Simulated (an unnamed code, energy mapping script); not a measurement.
**CoTe2 (Mattagamite): energy mapping under LDA+U (3.5 eV)**

Aim: the exchange couplings of CoTe2 (Mattagamite) from the energies of a few collinear orders, and the ordering temperature that they give.

Program: the unnamed code. Level of theory: LDA with U = 3.5 eV on Co d, ortho-atomic projectors; plane waves, U on orthogonalised atomic orbitals unless named otherwise, collinear spin, no spin–orbit coupling. Results are calculated unless marked as measured.

Report form: the programs' logs are mostly left out.

The database entry behind the starting cell is an old determination (1938), so it need not match the best structure at ambient conditions.

## (1) Starting point

It takes space group Pnnm (No. 58, orthorhombic). The conventional cell has a = 5.301 Å, b = 6.298 Å, c = 3.882 Å, α = 90.00°, β = 90.00°, γ = 90.00°. Nearest to Co lie 6 Te at 2.55 to 2.60 Å. Nearest to Te lie 3 Co at 2.55 to 2.60 Å and 1 Te at 2.92 Å. Farther neighbours and most contacts between anions are not listed.

Structure file:

```cif
data_structure
_symmetry_space_group_name_H-M 'P 1'
_symmetry_Int_Tables_number 1
_cell_length_a 5.3010
_cell_length_b 6.2980
_cell_length_c 3.8820
_cell_angle_alpha 90.000
_cell_angle_beta 90.000
_cell_angle_gamma 90.000
_cell_volume 129.60
loop_
_atom_site_label
_atom_site_type_symbol
_atom_site_fract_x
_atom_site_fract_y
_atom_site_fract_z
_atom_site_occupancy
Co1 Co 0.00000 0.00000 0.00000 1
Co2 Co 0.50000 0.50000 0.50000 1
Te3 Te 0.22000 0.36000 0.00000 1
Te4 Te 0.28000 0.86000 0.50000 1
Te5 Te 0.78000 0.64000 0.00000 1
Te6 Te 0.72000 0.14000 0.50000 1
```

The U corrects the self-interaction that lets semilocal functionals spread d and f electrons too far. Its value here is typed, not computed.

## (2) Run 1 (parallel; cell A, 12 atoms)

The parallel order is the zero of energy for this cell and mesh.

input.yaml reads:

```yaml
crystal:
  lattice:
    - [5.301, 0.0, 0.0]
    - [0.0, 6.298, 3.882]
    - [0.0, -6.298, 3.882]
  atoms:
    - { symbol: Co, position: [0.0, 0.0, 0.0], spin: 3.0 }
    - { symbol: Co, position: [0.0, 0.5, 0.5], spin: 3.0 }
    - { symbol: Co, position: [0.5, 0.5, 0.0], spin: 3.0 }
    - { symbol: Co, position: [0.5, 0.0, 0.5], spin: 3.0 }
    - { symbol: Te, position: [0.22, 0.18, 0.82] }
    - { symbol: Te, position: [0.22, 0.68, 0.32] }
    - { symbol: Te, position: [0.28, 0.68, 0.82] }
    - { symbol: Te, position: [0.28, 0.18, 0.32] }
    - { symbol: Te, position: [0.78, 0.32, 0.68] }
    - { symbol: Te, position: [0.78, 0.82, 0.18] }
    - { symbol: Te, position: [0.72, 0.32, 0.18] }
    - { symbol: Te, position: [0.72, 0.82, 0.68] }
magnetization:
  spin_polarized: true
kpoints:
  mp_grid: { grid: [8, 6, 6] }
hamiltonian:
  xc: lda
  hubbard:
    sites:
      - { species: Co, l: d, u_eff: 3.5 }
      - { site: 0, l: d, u_eff: 3.5, starting_ns: [{ spin: up, occupation_matrix: co1_major }, { spin: down, occupation_matrix: co1_minor }] }
      - { site: 1, l: d, u_eff: 3.5, starting_ns: [{ spin: up, occupation_matrix: co1_major }, { spin: down, occupation_matrix: co1_minor }] }
      - { site: 2, l: d, u_eff: 3.5, starting_ns: [{ spin: up, occupation_matrix: co2_major }, { spin: down, occupation_matrix: co2_minor }] }
      - { site: 3, l: d, u_eff: 3.5, starting_ns: [{ spin: up, occupation_matrix: co2_major }, { spin: down, occupation_matrix: co2_minor }] }
    projectors: ortho-atomic
    occupation_matrices:
      co1_major:
        matrix:
          - [0.932, 0.0, 0.0, -0.029, 0.04]
          - [0.0, 0.901, 0.03, 0.0, 0.0]
          - [0.0, 0.03, 0.935, 0.0, 0.0]
          - [-0.029, 0.0, 0.0, 0.932, 0.028]
          - [0.04, 0.0, 0.0, 0.028, 0.915]
      co1_minor:
        matrix:
          - [0.833, 0.0, 0.0, -0.124, 0.194]
          - [0.0, 0.454, 0.244, 0.0, 0.0]
          - [0.0, 0.244, 0.776, 0.0, 0.0]
          - [-0.124, 0.0, 0.0, 0.781, 0.184]
          - [0.194, 0.0, 0.0, 0.184, 0.632]
      co2_major:
        matrix:
          - [0.932, 0.0, 0.0, -0.029, -0.04]
          - [0.0, 0.901, -0.03, 0.0, 0.0]
          - [0.0, -0.03, 0.935, 0.0, 0.0]
          - [-0.029, 0.0, 0.0, 0.932, -0.028]
          - [-0.04, 0.0, 0.0, -0.028, 0.915]
      co2_minor:
        matrix:
          - [0.833, 0.0, 0.0, -0.124, -0.194]
          - [0.0, 0.454, -0.244, 0.0, 0.0]
          - [0.0, -0.244, 0.776, 0.0, 0.0]
          - [-0.124, 0.0, 0.0, 0.781, -0.184]
          - [-0.194, 0.0, 0.0, -0.184, 0.632]
scf:
  occupations: { method: fermi_dirac, width: 0.05 }
output:
  eigenvalues: true
```

The run is started by

```bash
dft run input.yaml --threads 8 --pin off --max-ram 61440MiB --backend cuda --events-out ev --progress --plain --runs-dir out
```

Elapsed: 4.4 s, on 1 × NVIDIA GB200 with 8 threads of Arm Neoverse V2, shared host; peak memory 1.8 GiB.

Spin moment in the sphere by atom:

```
atom  spin moment in the sphere (μB)
 Co1                            1.16
 Co2                            1.16
 Co3                            1.16
 Co4                            1.16
 Te5                           -0.04
 Te6                           -0.04
 Te7                           -0.04
 Te8                           -0.04
 Te9                           -0.04
Te10                           -0.04
Te11                           -0.04
Te12                           -0.04
```

The run ends ferromagnetic.

## (3) Order 2: compensated +−+−, cell A of 12 atoms

This order reverses 2 of the 2 neighbours at 3.88 Å, 4 of the 8 neighbours at 4.55 Å and 0 of the 2 neighbours at 5.30 Å, counted for an average magnetic atom.

input.yaml: that of step 2 with these lines changed.

```diff
@@ -7,5 +7,5 @@
     - { symbol: Co, position: [0.0, 0.0, 0.0], spin: 3.0 }
-    - { symbol: Co, position: [0.0, 0.5, 0.5], spin: 3.0 }
+    - { symbol: Co, position: [0.0, 0.5, 0.5], spin: -3.0 }
     - { symbol: Co, position: [0.5, 0.5, 0.0], spin: 3.0 }
-    - { symbol: Co, position: [0.5, 0.0, 0.5], spin: 3.0 }
+    - { symbol: Co, position: [0.5, 0.0, 0.5], spin: -3.0 }
     - { symbol: Te, position: [0.22, 0.18, 0.82] }
@@ -28,5 +28,5 @@
       - { site: 0, l: d, u_eff: 3.5, starting_ns: [{ spin: up, occupation_matrix: co1_major }, { spin: down, occupation_matrix: co1_minor }] }
-      - { site: 1, l: d, u_eff: 3.5, starting_ns: [{ spin: up, occupation_matrix: co1_major }, { spin: down, occupation_matrix: co1_minor }] }
+      - { site: 1, l: d, u_eff: 3.5, starting_ns: [{ spin: up, occupation_matrix: co1_minor }, { spin: down, occupation_matrix: co1_major }] }
       - { site: 2, l: d, u_eff: 3.5, starting_ns: [{ spin: up, occupation_matrix: co2_major }, { spin: down, occupation_matrix: co2_minor }] }
-      - { site: 3, l: d, u_eff: 3.5, starting_ns: [{ spin: up, occupation_matrix: co2_major }, { spin: down, occupation_matrix: co2_minor }] }
+      - { site: 3, l: d, u_eff: 3.5, starting_ns: [{ spin: up, occupation_matrix: co2_minor }, { spin: down, occupation_matrix: co2_major }] }
     projectors: ortho-atomic
```

Run time: 8.6 s. Hardware: 1 × NVIDIA GB200 with 8 threads; peak memory 2.2 GiB; 34 s of CPU time.

Spin moment in the sphere by atom:

```
atom  spin moment in the sphere (μB)
 Co1                            1.03
 Co2                           -1.03
 Co3                            1.03
 Co4                           -1.03
 Te5                           -0.01
 Te6                            0.01
 Te7                           -0.01
 Te8                            0.01
 Te9                            0.01
Te10                           -0.01
Te11                           -0.01
Te12                            0.01
```

The run ends antiferromagnetic, 113.23 meV a magnetic atom above the parallel order of its cell (energies taken at zero occupation width, not the printed F).

## (4) Run 3 (parallel; cell B, 6 atoms)

The parallel order again, as the reference for this cell.

input.yaml reads:

```yaml
crystal:
  lattice:
    - [0.0, 0.0, 3.882]
    - [5.301, 0.0, 0.0]
    - [0.0, 6.298, 0.0]
  atoms:
    - { symbol: Co, position: [0.0, 0.0, 0.0], spin: 3.0 }
    - { symbol: Co, position: [0.5, 0.5, 0.5], spin: 3.0 }
    - { symbol: Te, position: [0.0, 0.22, 0.36] }
    - { symbol: Te, position: [0.5, 0.28, 0.86] }
    - { symbol: Te, position: [0.0, 0.78, 0.64] }
    - { symbol: Te, position: [0.5, 0.72, 0.14] }
magnetization:
  spin_polarized: true
kpoints:
  mp_grid: { grid: [10, 8, 6] }
hamiltonian:
  xc: lda
  hubbard:
    sites:
      - { species: Co, l: d, u_eff: 3.5 }
      - { site: 0, l: d, u_eff: 3.5, starting_ns: [{ spin: up, occupation_matrix: co1_major }, { spin: down, occupation_matrix: co1_minor }] }
      - { site: 1, l: d, u_eff: 3.5, starting_ns: [{ spin: up, occupation_matrix: co2_major }, { spin: down, occupation_matrix: co2_minor }] }
    projectors: ortho-atomic
    occupation_matrices:
      co1_major:
        matrix:
          - [0.932, 0.0, 0.0, -0.029, 0.04]
          - [0.0, 0.901, 0.03, 0.0, 0.0]
          - [0.0, 0.03, 0.935, 0.0, 0.0]
          - [-0.029, 0.0, 0.0, 0.932, 0.028]
          - [0.04, 0.0, 0.0, 0.028, 0.915]
      co1_minor:
        matrix:
          - [0.833, 0.0, 0.0, -0.124, 0.194]
          - [0.0, 0.454, 0.244, 0.0, 0.0]
          - [0.0, 0.244, 0.776, 0.0, 0.0]
          - [-0.124, 0.0, 0.0, 0.781, 0.184]
          - [0.194, 0.0, 0.0, 0.184, 0.632]
      co2_major:
        matrix:
          - [0.932, 0.0, 0.0, -0.029, -0.04]
          - [0.0, 0.901, -0.03, 0.0, 0.0]
          - [0.0, -0.03, 0.935, 0.0, 0.0]
          - [-0.029, 0.0, 0.0, 0.932, -0.028]
          - [-0.04, 0.0, 0.0, -0.028, 0.915]
      co2_minor:
        matrix:
          - [0.833, 0.0, 0.0, -0.124, -0.194]
          - [0.0, 0.454, -0.244, 0.0, 0.0]
          - [0.0, -0.244, 0.776, 0.0, 0.0]
          - [-0.124, 0.0, 0.0, 0.781, -0.184]
          - [-0.194, 0.0, 0.0, -0.184, 0.632]
scf:
  occupations: { method: fermi_dirac, width: 0.05 }
output:
  eigenvalues: true
```

Elapsed: 2.7 s, on 1 × NVIDIA GB200 with 8 threads; peak memory 1.5 GiB.

The run ends ferromagnetic. For each magnetic atom its energy differs from the parallel run of the first cell by 0.39 meV, an error that one common reference would have brought in.

## (5) Run 4 (compensated +−; cell B, 6 atoms)

This order reverses 0 of the 2 neighbours at 3.88 Å, 8 of the 8 neighbours at 4.55 Å and 0 of the 2 neighbours at 5.30 Å, counted for an average magnetic atom.

input.yaml: that of step 4 with these lines changed.

```diff
@@ -7,3 +7,3 @@
     - { symbol: Co, position: [0.0, 0.0, 0.0], spin: 3.0 }
-    - { symbol: Co, position: [0.5, 0.5, 0.5], spin: 3.0 }
+    - { symbol: Co, position: [0.5, 0.5, 0.5], spin: -3.0 }
     - { symbol: Te, position: [0.0, 0.22, 0.36] }
@@ -22,3 +22,3 @@
       - { site: 0, l: d, u_eff: 3.5, starting_ns: [{ spin: up, occupation_matrix: co1_major }, { spin: down, occupation_matrix: co1_minor }] }
-      - { site: 1, l: d, u_eff: 3.5, starting_ns: [{ spin: up, occupation_matrix: co2_major }, { spin: down, occupation_matrix: co2_minor }] }
+      - { site: 1, l: d, u_eff: 3.5, starting_ns: [{ spin: up, occupation_matrix: co2_minor }, { spin: down, occupation_matrix: co2_major }] }
     projectors: ortho-atomic
```

Run time: 4.5 s. Hardware: 1 × NVIDIA GB200 with 8 threads; peak memory 1.6 GiB.

The run ends antiferromagnetic, 122.33 meV a magnetic atom above the parallel order of its cell (energies taken at zero occupation width, not the printed F).

## (6) Parallel start in cell C (12 atoms)

A new cell needs its own zero of energy.

input.yaml: that of step 5 with these lines changed.

```diff
@@ -2,12 +2,18 @@
   lattice:
-    - [0.0, 0.0, 3.882]
-    - [5.301, 0.0, 0.0]
-    - [0.0, 6.298, 0.0]
+    - [0.0, 0.0, -3.882]
+    - [5.301, 6.298, 0.0]
+    - [5.301, -6.298, 0.0]
   atoms:
     - { symbol: Co, position: [0.0, 0.0, 0.0], spin: 3.0 }
-    - { symbol: Co, position: [0.5, 0.5, 0.5], spin: -3.0 }
-    - { symbol: Te, position: [0.0, 0.22, 0.36] }
-    - { symbol: Te, position: [0.5, 0.28, 0.86] }
-    - { symbol: Te, position: [0.0, 0.78, 0.64] }
-    - { symbol: Te, position: [0.5, 0.72, 0.14] }
+    - { symbol: Co, position: [0.0, 0.5, 0.5], spin: 3.0 }
+    - { symbol: Co, position: [0.5, 0.5, 0.0], spin: 3.0 }
+    - { symbol: Co, position: [0.5, 0.0, 0.5], spin: 3.0 }
+    - { symbol: Te, position: [0.0, 0.29, 0.93] }
+    - { symbol: Te, position: [0.0, 0.79, 0.43] }
+    - { symbol: Te, position: [0.5, 0.57, 0.71] }
+    - { symbol: Te, position: [0.5, 0.07, 0.21] }
+    - { symbol: Te, position: [0.0, 0.71, 0.07] }
+    - { symbol: Te, position: [0.0, 0.21, 0.57] }
+    - { symbol: Te, position: [0.5, 0.43, 0.29] }
+    - { symbol: Te, position: [0.5, 0.93, 0.79] }
 magnetization:
@@ -15,3 +21,3 @@
 kpoints:
-  mp_grid: { grid: [10, 8, 6] }
+  mp_grid: { grid: [10, 5, 5] }
 hamiltonian:
@@ -22,3 +28,5 @@
       - { site: 0, l: d, u_eff: 3.5, starting_ns: [{ spin: up, occupation_matrix: co1_major }, { spin: down, occupation_matrix: co1_minor }] }
-      - { site: 1, l: d, u_eff: 3.5, starting_ns: [{ spin: up, occupation_matrix: co2_minor }, { spin: down, occupation_matrix: co2_major }] }
+      - { site: 1, l: d, u_eff: 3.5, starting_ns: [{ spin: up, occupation_matrix: co1_major }, { spin: down, occupation_matrix: co1_minor }] }
+      - { site: 2, l: d, u_eff: 3.5, starting_ns: [{ spin: up, occupation_matrix: co2_major }, { spin: down, occupation_matrix: co2_minor }] }
+      - { site: 3, l: d, u_eff: 3.5, starting_ns: [{ spin: up, occupation_matrix: co2_major }, { spin: down, occupation_matrix: co2_minor }] }
     projectors: ortho-atomic
```

It took 3.3 s on 1 × NVIDIA GB200 with 8 threads; peak memory 1.7 GiB; 13 s of CPU time.

The run ends ferromagnetic. For each magnetic atom its energy differs from the parallel run of the first cell by 2.08 meV, an error that one common reference would have brought in.

## (7) Run 6 (compensated +−+−; cell C, 12 atoms)

This order reverses 0 of the 2 neighbours at 3.88 Å, 4 of the 8 neighbours at 4.55 Å and 2 of the 2 neighbours at 5.30 Å, counted for an average magnetic atom.

input.yaml: that of step 6 with these lines changed.

```diff
@@ -7,5 +7,5 @@
     - { symbol: Co, position: [0.0, 0.0, 0.0], spin: 3.0 }
-    - { symbol: Co, position: [0.0, 0.5, 0.5], spin: 3.0 }
+    - { symbol: Co, position: [0.0, 0.5, 0.5], spin: -3.0 }
     - { symbol: Co, position: [0.5, 0.5, 0.0], spin: 3.0 }
-    - { symbol: Co, position: [0.5, 0.0, 0.5], spin: 3.0 }
+    - { symbol: Co, position: [0.5, 0.0, 0.5], spin: -3.0 }
     - { symbol: Te, position: [0.0, 0.29, 0.93] }
@@ -28,5 +28,5 @@
       - { site: 0, l: d, u_eff: 3.5, starting_ns: [{ spin: up, occupation_matrix: co1_major }, { spin: down, occupation_matrix: co1_minor }] }
-      - { site: 1, l: d, u_eff: 3.5, starting_ns: [{ spin: up, occupation_matrix: co1_major }, { spin: down, occupation_matrix: co1_minor }] }
+      - { site: 1, l: d, u_eff: 3.5, starting_ns: [{ spin: up, occupation_matrix: co1_minor }, { spin: down, occupation_matrix: co1_major }] }
       - { site: 2, l: d, u_eff: 3.5, starting_ns: [{ spin: up, occupation_matrix: co2_major }, { spin: down, occupation_matrix: co2_minor }] }
-      - { site: 3, l: d, u_eff: 3.5, starting_ns: [{ spin: up, occupation_matrix: co2_major }, { spin: down, occupation_matrix: co2_minor }] }
+      - { site: 3, l: d, u_eff: 3.5, starting_ns: [{ spin: up, occupation_matrix: co2_minor }, { spin: down, occupation_matrix: co2_major }] }
     projectors: ortho-atomic
```

Elapsed: 5.6 s, on 1 × NVIDIA GB200 with 8 threads; peak memory 1.8 GiB; 25 s of CPU time.

The run ends antiferromagnetic, 96.67 meV a magnetic atom above the parallel order of its cell (energies taken at zero occupation width, not the printed F).

## (8) Order 7: uncompensated +++−, cell C of 12 atoms

This order reverses 0 of the 2 neighbours at 3.88 Å, 4 of the 8 neighbours at 4.55 Å and 1 of the 2 neighbours at 5.30 Å, counted for an average magnetic atom.

input.yaml: that of step 7 with these lines changed.

```diff
@@ -7,3 +7,3 @@
     - { symbol: Co, position: [0.0, 0.0, 0.0], spin: 3.0 }
-    - { symbol: Co, position: [0.0, 0.5, 0.5], spin: -3.0 }
+    - { symbol: Co, position: [0.0, 0.5, 0.5], spin: 3.0 }
     - { symbol: Co, position: [0.5, 0.5, 0.0], spin: 3.0 }
@@ -28,3 +28,3 @@
       - { site: 0, l: d, u_eff: 3.5, starting_ns: [{ spin: up, occupation_matrix: co1_major }, { spin: down, occupation_matrix: co1_minor }] }
-      - { site: 1, l: d, u_eff: 3.5, starting_ns: [{ spin: up, occupation_matrix: co1_minor }, { spin: down, occupation_matrix: co1_major }] }
+      - { site: 1, l: d, u_eff: 3.5, starting_ns: [{ spin: up, occupation_matrix: co1_major }, { spin: down, occupation_matrix: co1_minor }] }
       - { site: 2, l: d, u_eff: 3.5, starting_ns: [{ spin: up, occupation_matrix: co2_major }, { spin: down, occupation_matrix: co2_minor }] }
```

It took 42 s on 1 × NVIDIA GB200 with 8 threads; peak memory 6 GiB.

The run ends ferromagnetic, not as typed: a moment turned or collapsed in the SCF or in the program's search for a lower state.

## (9) Run 8 (parallel; cell D, 12 atoms)

This run holds the same structure in another cell (b 8.232 → 5.301 Å, c 8.232 → 12.596 Å, α 99.8 → 90.0°).

input.yaml: that of step 8 with these lines changed.

```diff
@@ -2,18 +2,18 @@
   lattice:
-    - [0.0, 0.0, -3.882]
-    - [5.301, 6.298, 0.0]
-    - [5.301, -6.298, 0.0]
+    - [0.0, 0.0, 3.882]
+    - [5.301, 0.0, 0.0]
+    - [0.0, 12.596, 0.0]
   atoms:
     - { symbol: Co, position: [0.0, 0.0, 0.0], spin: 3.0 }
-    - { symbol: Co, position: [0.0, 0.5, 0.5], spin: 3.0 }
-    - { symbol: Co, position: [0.5, 0.5, 0.0], spin: 3.0 }
-    - { symbol: Co, position: [0.5, 0.0, 0.5], spin: -3.0 }
-    - { symbol: Te, position: [0.0, 0.29, 0.93] }
-    - { symbol: Te, position: [0.0, 0.79, 0.43] }
-    - { symbol: Te, position: [0.5, 0.57, 0.71] }
-    - { symbol: Te, position: [0.5, 0.07, 0.21] }
-    - { symbol: Te, position: [0.0, 0.71, 0.07] }
-    - { symbol: Te, position: [0.0, 0.21, 0.57] }
-    - { symbol: Te, position: [0.5, 0.43, 0.29] }
-    - { symbol: Te, position: [0.5, 0.93, 0.79] }
+    - { symbol: Co, position: [0.0, 0.0, 0.5], spin: 3.0 }
+    - { symbol: Co, position: [0.5, 0.5, 0.25], spin: 3.0 }
+    - { symbol: Co, position: [0.5, 0.5, 0.75], spin: 3.0 }
+    - { symbol: Te, position: [0.0, 0.22, 0.18] }
+    - { symbol: Te, position: [0.0, 0.22, 0.68] }
+    - { symbol: Te, position: [0.5, 0.28, 0.43] }
+    - { symbol: Te, position: [0.5, 0.28, 0.93] }
+    - { symbol: Te, position: [0.0, 0.78, 0.32] }
+    - { symbol: Te, position: [0.0, 0.78, 0.82] }
+    - { symbol: Te, position: [0.5, 0.72, 0.07] }
+    - { symbol: Te, position: [0.5, 0.72, 0.57] }
 magnetization:
@@ -21,3 +21,3 @@
 kpoints:
-  mp_grid: { grid: [10, 5, 5] }
+  mp_grid: { grid: [10, 8, 3] }
 hamiltonian:
@@ -30,3 +30,3 @@
       - { site: 2, l: d, u_eff: 3.5, starting_ns: [{ spin: up, occupation_matrix: co2_major }, { spin: down, occupation_matrix: co2_minor }] }
-      - { site: 3, l: d, u_eff: 3.5, starting_ns: [{ spin: up, occupation_matrix: co2_minor }, { spin: down, occupation_matrix: co2_major }] }
+      - { site: 3, l: d, u_eff: 3.5, starting_ns: [{ spin: up, occupation_matrix: co2_major }, { spin: down, occupation_matrix: co2_minor }] }
     projectors: ortho-atomic
```

The job ended after 3.9 s (1 × NVIDIA GB200 with 8 threads; peak memory 1.9 GiB).

The run ends ferromagnetic. For each magnetic atom its energy differs from the parallel run of the first cell by 0.39 meV, an error that one common reference would have brought in.

(Continued in part 2 of 2.)

[Logs and program files are shortened in this print: banners, set-up blocks, solver, clock and traceback lines can be left out without a mark of their own.]

[Logs are printed without paths, hosts, clocks, repeated set-up lines and the standing remarks that a program may print on its own settings, such as how far it seeks lower states.]

[Hosts, paths, dates, database ids (printed as entryN), source tags and the programs' standing remarks are cut or masked in the printed files.]

[Where a cell is said to come from a database of computed structures, the database is the Materials Project.]
